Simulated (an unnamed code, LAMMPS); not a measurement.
# Settings and their price: Zn39S26Se13 with crystalline order left by the classical run (78 atoms)

Density of this cell: 4.46 g/cm³. The cell holds 78 atoms: 39 Zn, 26 S and 13 Se. Cell: a = 11.800 Å, b = 11.800 Å, c = 11.800 Å, α = 90.0°, β = 90.0°, γ = 90.0°. 78 atoms (39 Zn, 26 S, 13 Se) placed at random at 4.46 g/cm³, melted at 2500 K for 10 ps at fixed volume with the Stillinger-Weber II-VI potential (Zhou et al., Phys. Rev. B 88, 085309 (2013)). Quenched from 2500 K to 300 K at 10 K/ps and fixed volume, held 5 ps, then minimised at fixed cell.

Geometry: as in the input.

Reference run: Kohn-Sham DFT, PBE, PAW (set soft_2, large core), plane waves (unnamed code), cutoff 420 eV, Γ point, gaussian smearing of 0.05 eV.

| Quantity | Value |
| --- | --- |
| r.m.s. force component | 0.2938 eV/Å |
| pressure | 0.8981 GPa |
| spacing of highest filled and lowest empty level | 0.0338 eV |
| SCF cycles | 20 |
| time | 29 s on 8 threads of Arm Neoverse V1, shared host |

Q: Estimate how much each variant changes the results, and its time and memory.
- JTH PAW set (1080 eV)
- k-mesh 2×2×2
- cutoff 200 eV
- support functions low
- functional r2SCAN (small core, 500 eV)
- functional revPBE
- scf.initial_density.chi_scale = 0.1

Differences are against the plane-wave reference (Kohn-Sham DFT, PBE, PAW (set soft_2, large core), plane waves), whose r.m.s. force component is 0.294 eV/Å. Energies are set beside the reference only for runs with its functional, potentials and electron count. The program adds a Pulay correction for the finite basis to its stress, so pressure follows the cutoff otherwise than in a code without one. Times are for 8 threads of Arm Neoverse V1, shared host. The reference's time includes ELF and grids, which some other runs skip.

| run | Δ force, r.m.s. (meV/Å) | share of r.m.s. force (%) | Δ energy (meV/atom) | Δ pressure (GPa) | cycles | time | host memory (GiB) |
| --- | --- | --- | --- | --- | --- | --- | --- |
| reference | - | - | - | - | 20 | 29 s | 2.3 |
| JTH PAW set (1080 eV) | 2.62 | 0.892 | - | -0.0503 | 14 | 85 s | 10 |
| k-mesh 2×2×2 | 37.9 | 12.9 | -4.00 | 0.0383 | 19 | 4.4 min | 12 |
| cutoff 200 eV | 52.3 | 17.8 | 3361 | 0.318 | 26 | 13 s | 1.1 |
| support functions low | 0.462 | 0.157 | -1.87 | 0.0073 | 15 | 1.8 min | 2.8 |
| functional r2SCAN (small core, 500 eV) | 60.7 | 20.7 | - | -2.16 | 26 | 93 s | 5.1 |
| functional revPBE | 9.90 | 3.37 | - | 1.75 | 20 | 27 s | 2.3 |
| scf.initial_density.chi_scale = 0.1 | 0 | 1.0e-4 | 0 | 0 | 20 | 27 s | 2.2 |

Scf.initial_density.chi_scale = 0.1 had no effect here: forces stay within 0.002 meV/Å and the energy within 0.002 meV/atom. Among the changes of functional, dispersion, potentials or spin set against this reference that can be judged, functional revPBE moves the forces most, by 9.9 meV/Å r.m.s. (3.4 %). Left aside here: functional r2SCAN (small core, 500 eV) (61 meV/Å). Among numerical settings that move the forces the force difference runs from 0.46 meV/Å (support functions low) to 52 meV/Å (cutoff 200 eV). The tighter setting k-mesh 2×2×2 moves forces by 13 %, so the reference isn't converged in that respect. At 78 atoms the run with support functions low takes roughly 3.7 times the time of plane waves (whose run also made extra analyses, so the like-for-like ratio is larger), in 15 SCF cycles against 20. Differences between support functions and plane waves include what basis error the plane-wave run still has. 

[Hosts, paths, dates, database ids (printed as entryN), source tags and the programs' standing remarks are cut or masked in the printed files.]
